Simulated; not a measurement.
# ThTi2O6 (C2/m) (108 atoms): geometry optimisation

Wanted: the relaxed structure of ThTi2O6 (C2/m) (108 atoms) and its electronic structure.

Method: Kohn-Sham DFT, PBE, norm-conserving pseudopotentials, plane waves.

**1. The structure**

The cell holds 108 atoms: 12 Th, 24 Ti and 72 O. Cell: a = 9.822 Å, b = 11.472 Å, c = 14.072 Å, α = 90.0°, β = 118.8°, γ = 90.0°. It derives from ThTi2O6 (C2/m), repeated 1×3×2. ThTi2O6, space group C2/m, structure from the Crystallography Open Database, 1 x 3 x 2 conventional cells; every coordinate displaced by a Gaussian of 0.01 Å.

Before any run, some limits are plain. The Brillouin zone is sampled at Γ only, in a cell whose shortest periodic width is 9 Å. The levels lack spin–orbit coupling, which is large for the heavy elements here.

**2. Single point at the start**

The forces at the start show how far the geometry lies from a minimum of this functional.

File input.yaml:

```yaml
crystal:
  lattice:
    - [9.822, 0.0, 0.0]
    - [0.0, 11.472, 0.0]
    - [-6.78784, 0.0, 12.32665]
  atoms:
    - { symbol: Th, position: [0.00075, 0.0016, 0.00114] }
    - { symbol: Th, position: [0.5009, 0.16598, 0.00014] }
    - { symbol: Ti, position: [0.82186, 0.00015, 0.19713] }
    - { symbol: Ti, position: [0.17916, 0.0006, 0.30269] }
    - { symbol: Ti, position: [0.32155, 0.16671, 0.19674] }
    - { symbol: Ti, position: [0.67977, 0.16711, 0.30341] }
    - { symbol: O, position: [0.79654, 0.16583, 0.20566] }
    - { symbol: O, position: [0.20117, 0.16665, 0.29446] }
    - { symbol: O, position: [0.29731, 0.00086, 0.20648] }
    - { symbol: O, position: [0.70137, 0.00015, 0.29442] }
    - { symbol: O, position: [0.97457, 0.99897, 0.15734] }
    - { symbol: O, position: [0.02558, 0.99937, 0.34436] }
    - { symbol: O, position: [0.475, 0.16717, 0.15758] }
    - { symbol: O, position: [0.52568, 0.16679, 0.3431] }
    - { symbol: O, position: [0.6604, 0.99963, 0.05901] }
    - { symbol: O, position: [0.33948, 0.00026, 0.44146] }
    - { symbol: O, position: [0.16028, 0.16647, 0.05954] }
    - { symbol: O, position: [0.83893, 0.16603, 0.44157] }
    - { symbol: Th, position: [1.0e-05, 0.00026, 0.50022] }
    - { symbol: Th, position: [0.50252, 0.1672, 0.49983] }
    - { symbol: Ti, position: [0.82152, 0.99957, 0.69676] }
    - { symbol: Ti, position: [0.17841, 0.00035, 0.80134] }
    - { symbol: Ti, position: [0.32132, 0.16577, 0.69658] }
    - { symbol: Ti, position: [0.67596, 0.16615, 0.80204] }
    - { symbol: O, position: [0.79781, 0.16438, 0.70602] }
    - { symbol: O, position: [0.2013, 0.16617, 0.7941] }
    - { symbol: O, position: [0.29735, 6.0e-05, 0.70511] }
    - { symbol: O, position: [0.70036, 0.99941, 0.79374] }
    - { symbol: O, position: [0.976, 0.00169, 0.65729] }
    - { symbol: O, position: [0.02646, 0.00074, 0.84264] }
    - { symbol: O, position: [0.47308, 0.1677, 0.65685] }
    - { symbol: O, position: [0.52615, 0.16561, 0.84386] }
    - { symbol: O, position: [0.6601, 0.99872, 0.55842] }
    - { symbol: O, position: [0.33945, 0.00044, 0.94102] }
    - { symbol: O, position: [0.15943, 0.16642, 0.55855] }
    - { symbol: O, position: [0.84134, 0.16578, 0.94117] }
    - { symbol: Th, position: [0.00201, 0.33406, 0.00025] }
    - { symbol: Th, position: [0.49916, 0.50147, 0.99952] }
    - { symbol: Ti, position: [0.82072, 0.33281, 0.19744] }
    - { symbol: Ti, position: [0.17731, 0.33281, 0.30302] }
    - { symbol: Ti, position: [0.32177, 0.50019, 0.19737] }
    - { symbol: Ti, position: [0.6792, 0.50067, 0.30345] }
    - { symbol: O, position: [0.79747, 0.49963, 0.20571] }
    - { symbol: O, position: [0.20316, 0.49978, 0.29483] }
    - { symbol: O, position: [0.29675, 0.33267, 0.20596] }
    - { symbol: O, position: [0.70168, 0.33454, 0.29426] }
    - { symbol: O, position: [0.97168, 0.33252, 0.15657] }
    - { symbol: O, position: [0.02488, 0.33422, 0.34271] }
    - { symbol: O, position: [0.47394, 0.49934, 0.15687] }
    - { symbol: O, position: [0.52691, 0.49905, 0.34394] }
    - { symbol: O, position: [0.65984, 0.33256, 0.05823] }
    - { symbol: O, position: [0.33923, 0.33347, 0.4399] }
    - { symbol: O, position: [0.15971, 0.49903, 0.05776] }
    - { symbol: O, position: [0.83948, 0.50244, 0.4416] }
    - { symbol: Th, position: [0.99958, 0.33431, 0.49906] }
    - { symbol: Th, position: [0.50071, 0.49927, 0.49987] }
    - { symbol: Ti, position: [0.82108, 0.33111, 0.69774] }
    - { symbol: Ti, position: [0.17698, 0.3322, 0.80273] }
    - { symbol: Ti, position: [0.32137, 0.50111, 0.69762] }
    - { symbol: Ti, position: [0.67821, 0.50014, 0.80226] }
    - { symbol: O, position: [0.79866, 0.49936, 0.7054] }
    - { symbol: O, position: [0.20109, 0.49866, 0.79415] }
    - { symbol: O, position: [0.29844, 0.33363, 0.7064] }
    - { symbol: O, position: [0.69897, 0.33311, 0.79301] }
    - { symbol: O, position: [0.97657, 0.33389, 0.65916] }
    - { symbol: O, position: [0.02765, 0.33439, 0.8438] }
    - { symbol: O, position: [0.47389, 0.50074, 0.65784] }
    - { symbol: O, position: [0.52599, 0.50151, 0.84293] }
    - { symbol: O, position: [0.66089, 0.33214, 0.5586] }
    - { symbol: O, position: [0.33839, 0.33393, 0.94165] }
    - { symbol: O, position: [0.1604, 0.50009, 0.5585] }
    - { symbol: O, position: [0.83875, 0.50111, 0.94062] }
    - { symbol: Th, position: [0.00013, 0.66692, 0.99865] }
    - { symbol: Th, position: [0.50019, 0.83278, 0.99971] }
    - { symbol: Ti, position: [0.82101, 0.66784, 0.19653] }
    - { symbol: Ti, position: [0.17794, 0.66572, 0.30176] }
    - { symbol: Ti, position: [0.32256, 0.83244, 0.19778] }
    - { symbol: Ti, position: [0.67673, 0.83383, 0.30083] }
    [... 24 atom lines left out ...]
    - { symbol: O, position: [0.47256, 0.83337, 0.6558] }
    - { symbol: O, position: [0.52556, 0.83186, 0.84267] }
    - { symbol: O, position: [0.65933, 0.66695, 0.55722] }
    - { symbol: O, position: [0.34332, 0.66507, 0.94291] }
    - { symbol: O, position: [0.15941, 0.83393, 0.55795] }
    - { symbol: O, position: [0.84003, 0.83258, 0.94216] }
kpoints:
  mp_grid: { grid: [1, 1, 1] }
hamiltonian:
  xc: pbe
  pseudopotentials: { kind: nc, accuracy: standard }
scf:
  occupations: { method: fixed }
output:
  forces: true
```

Started as:

```bash
$ dft run input.yaml --threads 4 --pin off --max-ram 15872MiB --backend cpu --events-out ev --progress --plain --runs-dir out
```

Numbers of over 12 decimals in the logs are rounded to 6 here.

The program printed:

```text
Engine: dft, aarch64-unknown-linux-gnu
Pseudopotentials: kind: nc
Pseudopotential: Th, nc, valence charge 22, recommended cutoff 950 eV (normal), Th.nc.paw
Pseudopotential: Ti, nc, valence charge 12, recommended cutoff 1142.878222 eV (normal), Ti.nc.paw (PseudoDojo's, or run here from an input of PseudoDojo's; its table is named by hamiltonian.pseudopotentials.accuracy)
Pseudopotential: O, nc, valence charge 6, recommended cutoff 1142.878222 eV (normal), O.nc.paw (PseudoDojo's, or run here from an input of PseudoDojo's; its table is named by hamiltonian.pseudopotentials.accuracy)
[... 5 lines on functional and potentials left out ...]
Crystal: 108 atoms, lattice volume = 1388.942 Å³
Basis set: ecut = 1142.878222 eV, 121763 PW (Γ), exchange–correlation on 240×256×320 points (8 copies of the dense FFT grid, shifted against one another)
Bands: 600, of which v1, the nominal top of the filled ones, is band 492 counted from 1 (491 counted from 0)
Symmetry: 1 space group operations
Space group: P1 (ITA 1), of the structure as read, at distance tolerance 1.1e-4 Å
k-points: 1
[... 3 lines on functional and potentials left out ...]
Initial density: superposition of atomic densities (chi_scale 0.1, normalization cell, long waves kept (reshape's long-wave potential 0.11 eV rms))
Initial wavefunctions: pseudopotential atomic-orbital guess
Functional: x = pbe(κ = 0.804, μ = 0.219515), c = pbe(β = 0.066725)
SCF iter   1: F=—  HF=-128058.660331 eV  |F-HF|=—  |Δ(HF+E_count)|=         —  Δρ=9.87e-2  dr2=2.70e2  ethr=3.10e-3  ⟨swp⟩=5.0  Hψ=1956  notcnv=0  defer=80
preconditioner: auto → Resta (q_TF=auto, 2.576 Å⁻¹)  ε∞=8.3  [insulator: Δε(μ)=1.143 eV  Ē_g=9.368 eV  n_scr=400 (ndim 8)  ℏωp=25.4 eV  f_vac=0.001  ε∞_Penn≈8.3]
SCF iter   2: F=—  HF=-128014.498291 eV  |F-HF|=—  |Δ(HF+E_count)|=    4.42e1  Δρ=3.95e-2  dr2=2.60e1  ethr=3.10e-3  ⟨swp⟩=5.0  Hψ=1389  notcnv=0  defer=103
SCF iter   3: F=—  HF=-128009.258022 eV  |F-HF|=—  |Δ(HF+E_count)|=    5.24e0  Δρ=2.31e-2  dr2=8.20e0  ethr=2.64e-3  ⟨swp⟩=2.0  Hψ=798  notcnv=0  defer=103
SCF iter   4: F=—  HF=-128008.115111 eV  |F-HF|=—  |Δ(HF+E_count)|=    1.14e0  Δρ=1.01e-2  dr2=2.37e0  ethr=8.33e-4  ⟨swp⟩=3.0  Hψ=985  notcnv=0  defer=105
SCF iter   5: F=—  HF=-128007.919560 eV  |F-HF|=—  |Δ(HF+E_count)|=   1.96e-1  Δρ=3.89e-3  dr2=2.52e-1  ethr=2.41e-4  ⟨swp⟩=5.0  Hψ=819  notcnv=0  defer=106
SCF iter   6: F=—  HF=-128008.045273 eV  |F-HF|=—  |Δ(HF+E_count)|=   1.26e-1  Δρ=2.61e-3  dr2=8.81e-2  ethr=2.56e-5  ⟨swp⟩=5.0  Hψ=961  notcnv=0  defer=106
SCF iter   7: F=—  HF=-128008.067288 eV  |F-HF|=—  |Δ(HF+E_count)|=   2.20e-2  Δρ=7.79e-4  dr2=1.06e-2  ethr=8.96e-6  ⟨swp⟩=5.0  Hψ=996  notcnv=0  defer=106
SCF iter   8: F=—  HF=-128008.075669 eV  |F-HF|=—  |Δ(HF+E_count)|=   8.38e-3  Δρ=2.39e-4  dr2=7.33e-4  ethr=1.08e-6  ⟨swp⟩=3.0  Hψ=810  notcnv=0  defer=106
SCF iter   9: F=—  HF=-128008.076182 eV  |F-HF|=—  |Δ(HF+E_count)|=   5.13e-4  Δρ=1.13e-4  dr2=1.48e-4  ethr=7.45e-8  ⟨swp⟩=2.0  Hψ=823  notcnv=0  defer=106
SCF iter  10: F=—  HF=-128008.076170 eV  |F-HF|=—  |Δ(HF+E_count)|=   1.14e-5  Δρ=4.76e-5  dr2=2.60e-5  ethr=1.51e-8  ⟨swp⟩=3.0  Hψ=958  notcnv=0  defer=106
SCF iter  11: F=—  HF=-128008.085429 eV  |F-HF|=—  |Δ(HF+E_count)|=   9.26e-3  Δρ=1.13e-5  dr2=1.93e-6  ethr=2.64e-9  ⟨swp⟩=2.0  Hψ=917  notcnv=0  defer=106
SCF iter  12: F=—  HF=-128008.085431 eV  |F-HF|=—  |Δ(HF+E_count)|=   1.76e-6  Δρ=9.05e-6  dr2=9.87e-7  ethr=1.96e-10  ⟨swp⟩=3.0  Hψ=1030  notcnv=0  defer=106
SCF iter  13: F=-128008.085431 eV  HF=-128008.085431 eV  |F-HF|=3.51e-9  |Δ(HF+E_count)|=   3.41e-9  Δρ=2.74e-6  dr2=9.93e-8  ethr=1.02e-11  ⟨swp⟩=6.0  Hψ=3057  notcnv=0
SCF 1 converged in 13 iterations: F = -128008.085431 eV  dr2 = 9.93e-8
SCF converged after 13 iterations
Free energy (F): -128008.085431 eV
Harris-Foulkes:  -128008.085431 eV  (|F-HF|=3.51e-9)
Internal energy: -128008.085431 eV  (E = F + TS)
E sigma→0 (E₀):  -128008.085431 eV
Fermi energy:    9.379506 eV
--- Per-component energies (eV) ---
  E_band       = -12982.895464
  E_kinetic    = 56815.353444
  E_local      = -103641.048502  (includes V_loc(G=0)·N_el)
  E_nonlocal   = -9039.084667
  E_hartree    = 32295.181603
  E_xc         = -19815.039926
  E_vxc        = -21708.476802  (∫ρ·V_xc dr)
  E_ewald      = -84623.447382
  E_smearing   = -0.000000  (= −TS)
  E_closure    = 0.000000  (closes the sum)
  Σ components = -128008.085431   (vs F -128008.085431, Δ=0.00e0)
--- Forces (eV/Å), atoms counted from 1 ---
  atom   1  Th     0.14378417    -0.27456996    -0.17709907
  atom   2  Th    -0.22207345     0.34706281     0.03725621
  atom   3  Ti     0.97820432     0.01262992     1.04996070
  atom   4  Ti    -1.12641499    -0.19306174    -0.45245744
  atom   5  Ti     1.06053126     0.06680858     1.09217560
  atom   6  Ti    -1.12385673    -0.08255982    -0.95625885
  atom   7  O     -1.23254332     0.06068836     0.25694234
  atom   8  O      1.25177932     0.09347470    -0.24024914
  atom   9  O     -1.23273173    -0.31448162     0.09539162
  atom  10  O      1.31089530    -0.00261477    -0.32107773
  atom  11  O      0.94062441     0.08097755    -1.06668035
  atom  12  O     -0.79869724     0.07412220     0.69637550
  atom  13  O      0.93966072    -0.02029855    -1.09133443
  atom  14  O     -0.93167089     0.02050847     1.07686824
[...]
atom 107  O     -0.82534677    -0.18640861    -0.79595372
  atom 108  O      0.90934689     0.12098685     1.27920497
  max |Σ_I F_I| component: 1.08e-5 eV/Å
```

Run time: 2 min. Hardware: 4 threads of Arm Neoverse V2, shared host; peak memory 7.5 GiB.

Read from the output:

```yaml
free_energy: -128008.0854 eV
free_energy_per_atom: -1185.2601 eV/atom
scf_cycles: 13
r_m_s_force_component: 0.7668 eV/Å
longest_force: 2.037 eV/Å
fermi_energy: 9.38 eV
```

The r.m.s. force component of 0.77 eV/Å sets the starting point.

Neighbours are counted within 2.64 Å (O-Ti), 3.18 Å (O-Th).

Length of the force by element and coordination:

```tsv
element	coordination	atoms	mean length of the force (eV/Å)	spread	least	most
O	all	72	1.44	0.212	0.902	2.04
O	3	48	1.50	0.237	0.902	2.04
O	4	24	1.34	0.0793	1.21	1.51
Th	all	12	0.363	0.179	0.136	0.721
Ti	all	24	1.19	0.259	0.718	1.53
```

**3. Relaxation**

The atoms are relaxed in the fixed cell, aiming at the force tolerance of the input.

Edit input.yaml of step 2 so:

```diff
@@ -16 +16,4 @@
   forces: true
+relax:
+  f_tol: 0.03
+  max_steps: 60
```

The program printed:

```text
[...]
Crystal: 108 atoms, lattice volume = 1388.942 Å³
Basis set: ecut = 1142.878222 eV, 121763 PW (Γ), exchange–correlation on 240×256×320 points (8 copies of the dense FFT grid, shifted against one another)
Bands: 600, of which v1, the nominal top of the filled ones, is band 492 counted from 1 (491 counted from 0)
Symmetry: 1 space group operations
[...]
k-points: 1
[...]
SCF iter   1: F=—  HF=-128058.660331 eV  |F-HF|=—  |Δ(HF+E_count)|=         —  Δρ=9.87e-2  dr2=2.70e2  ethr=3.10e-3  ⟨swp⟩=5.0  Hψ=1956  notcnv=0  defer=80
[...]
SCF iter  11: F=-128008.085430 eV  HF=-128008.085429 eV  |F-HF|=6.84e-7  |Δ(HF+E_count)|=   4.33e-6  Δρ=1.16e-5  dr2=2.10e-6  ethr=2.29e-9  ⟨swp⟩=5.0  Hψ=2301  notcnv=0
SCF 1 converged in 11 iterations: F = -128008.085430 eV  dr2 = 2.10e-6
relax step   1: F+E_penalty+E_count = -128008.08543016 eV  Δ(F+E_penalty+E_count) = +0.000e0 eV  max|allowed force component| = 1.692e0 eV/Å  Δτ_max = 0.0000 Å  (11 SCF iters, dr2 threshold 2.25e-5 eV, accepted)
[...]
relax step   2: F+E_penalty+E_count = -128011.49020111 eV  Δ(F+E_penalty+E_count) = -3.405e0 eV  max|allowed force component| = 1.074e0 eV/Å  Δτ_max = 0.1139 Å  (8 SCF iters, dr2 threshold 1.00e-4 eV, accepted)
[...]
relax step   3: F+E_penalty+E_count = -128012.31034161 eV  Δ(F+E_penalty+E_count) = -8.201e-1 eV  max|allowed force component| = 1.356e-1 eV/Å  Δτ_max = 0.1011 Å  (7 SCF iters, dr2 threshold 7.21e-5 eV, accepted)
relax step   4: F+E_penalty+E_count = -128012.37176345 eV  Δ(F+E_penalty+E_count) = -6.142e-2 eV  max|allowed force component| = 2.348e-2 eV/Å  Δτ_max = 0.0272 Å  (8 SCF iters, dr2 threshold 1.15e-6 eV, accepted)
[...]
relax step   5: F+E_penalty+E_count = -128012.37176365 eV  Δ(F+E_penalty+E_count) = -2.008e-7 eV  max|allowed force component| = 2.348e-2 eV/Å  Δτ_max = 0.0000 Å  (3 SCF iters, accepted)
SCF converged after 3 iterations
Free energy (F): -128012.371764 eV
[...]
Internal energy: -128012.371764 eV  (E = F + TS)
E sigma→0 (E₀):  -128012.371764 eV
Fermi energy:    9.294899 eV
[...]
--- Forces (eV/Å), atoms counted from 1 ---
  atom   1  Th     0.00037301    -0.00557340     0.00007727
  atom   2  Th    -0.00324694     0.00430305     0.00450134
  atom   3  Ti    -0.01681692     0.00733408    -0.01302954
  atom   4  Ti     0.00980141     0.00197280     0.00570732
  atom   5  Ti    -0.00534231     0.00184018    -0.00714643
  atom   6  Ti     0.01374124     0.00336919     0.01222025
  atom   7  O      0.00195390    -0.00190027     0.00112586
  atom   8  O     -0.00929284     0.00030372    -0.00727399
  atom   9  O      0.01308731    -0.00131030     0.00604049
  atom  10  O     -0.00527127    -0.00195843    -0.00107751
  atom  11  O     -0.00601993    -0.00067274    -0.01482666
  atom  12  O      0.00737361    -0.00067666     0.00498499
  atom  13  O     -0.00490110    -0.00068420    -0.00516137
  atom  14  O      0.00507288    -0.00117076     0.01191898
[...]
atom 107  O     -0.00431705     0.00155610    -0.01415276
  atom 108  O      0.00362656    -0.00143652     0.02246304
  max |Σ_I F_I| component: 6.17e-6 eV/Å
--- Relaxed structure (5 steps of the walk, 5 accepted, 0 SCFs on fresh bases) ---
  F+E_penalty+E_count = -128012.37176365 eV   max|allowed force component| = 2.348e-2 eV/Å
  atoms:
    - { symbol: Th, position: [-0.000110107, 0.000122677, 8.176943607714894e-5] }
    - { symbol: Th, position: [0.500086, 0.166305, -0.000103507] }
    - { symbol: Ti, position: [0.823057, -0.000316942, 0.196330] }
    - { symbol: Ti, position: [0.177188, 1.8112555368239768e-5, 0.303914] }
[...]
- { symbol: O, position: [0.843899, 0.833580, 0.945873] }
```

It took 6.9 min on 4 threads; peak memory 7.5 GiB.

Relaxation path:

```tsv
step	energy less that of the first step (eV)	largest force component (eV/Å)
1	0.0000	1.6922
2	-3.4048	1.0737
3	-4.2249	0.1356
4	-4.2863	0.0235
5	-4.2863	0.0235
```

The atoms that moved most (Å):

```tsv
atom	dx	dy	dz	length
O64	0.177	0.003	0.063	0.188
O80	0.178	-0.003	0.039	0.182
O79	-0.177	0.004	-0.043	0.182
O82	0.173	-0.004	0.043	0.178
O28	0.168	0.007	0.052	0.176
O98	0.165	0.004	0.060	0.175
O62	0.166	0.013	0.051	0.174
O8	0.167	0.000	0.047	0.173
```

The relaxation changed the energy by -39.7 meV/atom, and atoms moved by 0.088 Å r.m.s., 0.19 Å at most.

**4. Structure statistics after relaxation**

Bonds before and after, by the cutoffs listed below:

```tsv
pair	bonds before	bonds after	mean before (Å)	mean after (Å)	spread before (Å)	spread after (Å)
O-Ti	144	144	1.965	1.974	0.127	0.091
O-Th	96	96	2.506	2.455	0.264	0.223
```

Density 6.08 g/cm³, 12.86 Å³ an atom.

g(r), total and by pair (bins of 0.2 Å):

```tsv
r (Å)	total	O-O	O-Ti	O-Th	Ti-Ti	Ti-Th	Th-Th
1.80	1.29	0.00	4.37	0.00	0.00	0.00	0.00
2.00	1.70	0.00	5.72	0.00	0.00	0.00	0.00
2.20	0.51	0.00	1.70	0.00	0.00	0.00	0.00
2.40	1.45	0.42	0.00	8.50	0.00	0.00	0.00
2.60	1.16	2.61	0.00	0.00	0.00	0.00	0.00
2.80	0.89	1.35	0.00	1.93	0.00	0.00	0.00
3.00	1.13	2.28	0.00	0.00	2.44	0.00	0.00
3.20	0.89	1.50	0.00	0.00	4.57	0.00	0.00
3.40	0.60	1.34	0.00	0.00	0.00	0.00	0.00
3.60	0.69	0.00	1.11	0.00	0.00	7.20	0.00
3.80	1.11	1.25	0.02	1.05	3.15	3.23	6.30
4.00	1.29	0.97	2.39	0.00	0.00	2.99	0.00
4.20	0.92	0.00	2.19	1.80	0.00	0.00	0.00
4.40	1.29	0.77	2.43	1.53	0.00	0.00	0.00
4.60	0.92	1.32	0.36	1.50	0.00	0.00	0.00
4.80	1.49	0.67	1.99	3.41	1.94	0.00	0.00
5.00	0.55	0.81	0.62	0.00	0.00	0.00	0.00
5.20	1.23	2.03	0.29	0.00	3.31	0.00	6.60
5.40	1.62	1.89	0.27	2.10	1.62	6.27	0.00
5.60	0.19	0.25	0.00	0.51	0.00	0.00	0.00
5.80	0.81	0.46	1.58	0.89	0.00	0.00	0.00
6.00	1.05	1.43	0.64	1.30	0.62	0.00	0.00
6.20	0.97	0.86	1.01	0.75	1.17	2.38	0.00
6.40	0.86	0.95	1.12	0.00	0.00	2.19	0.00
6.60	1.14	1.28	1.40	0.00	2.10	0.00	4.20
6.80	0.94	0.77	0.67	2.01	0.00	2.04	0.00
7.00	1.21	0.95	1.83	1.24	0.94	0.00	1.86
7.20	0.96	0.20	1.69	1.79	1.34	0.90	0.00
```

Bonds by pair of elements; cutoffs follow the first minimum of g(r), held within bounds set by covalent radii, and pairs that aren't listed don't count as bonded:

```tsv
pair A-B	cutoff (Å)	bonds	mean length (Å)	spread (Å)	shortest (Å)	B about A	A about B
O-Ti	2.64	144	1.97	0.091	1.85	2	6
O-Th	3.18	96	2.46	0.223	2.31	1.33	8
```

How many atoms have how many bonded neighbours:

```tsv
element	mean	3	4	6	8
O	3.33	48	24	0	0
Th	8	0	0	0	12
Ti	6	0	0	24	0
```

Bond angles, per cent of each kind in bins of 5°:

```tsv
angle (°)	O-Ti-O	O-Th-O	Th-O-Ti	Ti-O-Ti	Th-O-Th
60–65	0.0	21.4	0.0	0.0	0.0
65–70	0.0	0.6	0.0	0.0	0.0
70–75	0.0	6.6	0.0	0.0	0.0
75–80	20.0	0.0	0.0	0.0	0.0
80–85	6.7	0.0	0.0	0.0	0.0
85–90	13.3	14.3	0.0	0.0	0.0
90–95	13.3	14.3	28.6	0.0	0.0
95–100	6.7	0.0	14.3	0.0	0.0
100–105	13.3	0.0	0.0	75.0	0.0
105–110	6.7	4.2	0.0	0.0	79.2
110–115	0.0	3.0	0.0	0.0	20.8
115–120	0.0	21.4	42.9	0.0	0.0
120–125	0.0	0.0	0.0	0.0	0.0
125–130	0.0	0.0	0.0	0.0	0.0
130–135	0.0	0.0	0.0	0.0	0.0
135–140	0.0	0.0	14.3	0.0	0.0
140–145	0.0	0.0	0.0	0.0	0.0
145–150	0.0	0.0	0.0	0.0	0.0
150–155	6.7	0.0	0.0	25.0	0.0
155–160	6.7	0.0	0.0	0.0	0.0
160–165	0.0	0.0	0.0	0.0	0.0
165–170	0.0	0.0	0.0	0.0	0.0
170–175	6.7	0.0	0.0	0.0	0.0
175–180	0.0	14.3	0.0	0.0	0.0
```

Bond angles (no mean is given where the spread exceeds 20°):

```tsv
angle	count	mean (°)	spread (°)
O-Ti-O	360	-	-
O-Th-O	336	-	-
Th-O-Ti	168	111	15.2
Ti-O-Ti	96	-	-
Th-O-Th	24	110	0
```

Bond length by coordination (bonds to H left out):

```tsv
element	coordination	atoms	mean bond length (Å)
O	3	48	2.13
O	4	24	2.22
```

First main peaks of g(r), for some of the pairs, lie near 1.97 Å (O-Ti), 2.33 Å (O-Th), 3.14 Å (Ti-Ti), 3.58 Å (Ti-Th) and 3.82 Å (Th-Th). With the cutoffs above, 67 % of O atoms have 3, all Th atoms have 8 and all Ti atoms have 6 bonded neighbours.

(Part 1 of 2 ends here.)

[Logs are printed without paths, hosts, clocks, repeated set-up lines and the standing remarks that a program may print on its own settings, such as how far it seeks lower states.]

[Hosts, paths, dates, database ids (printed as entryN), source tags and the programs' standing remarks are cut or masked in the printed files.]
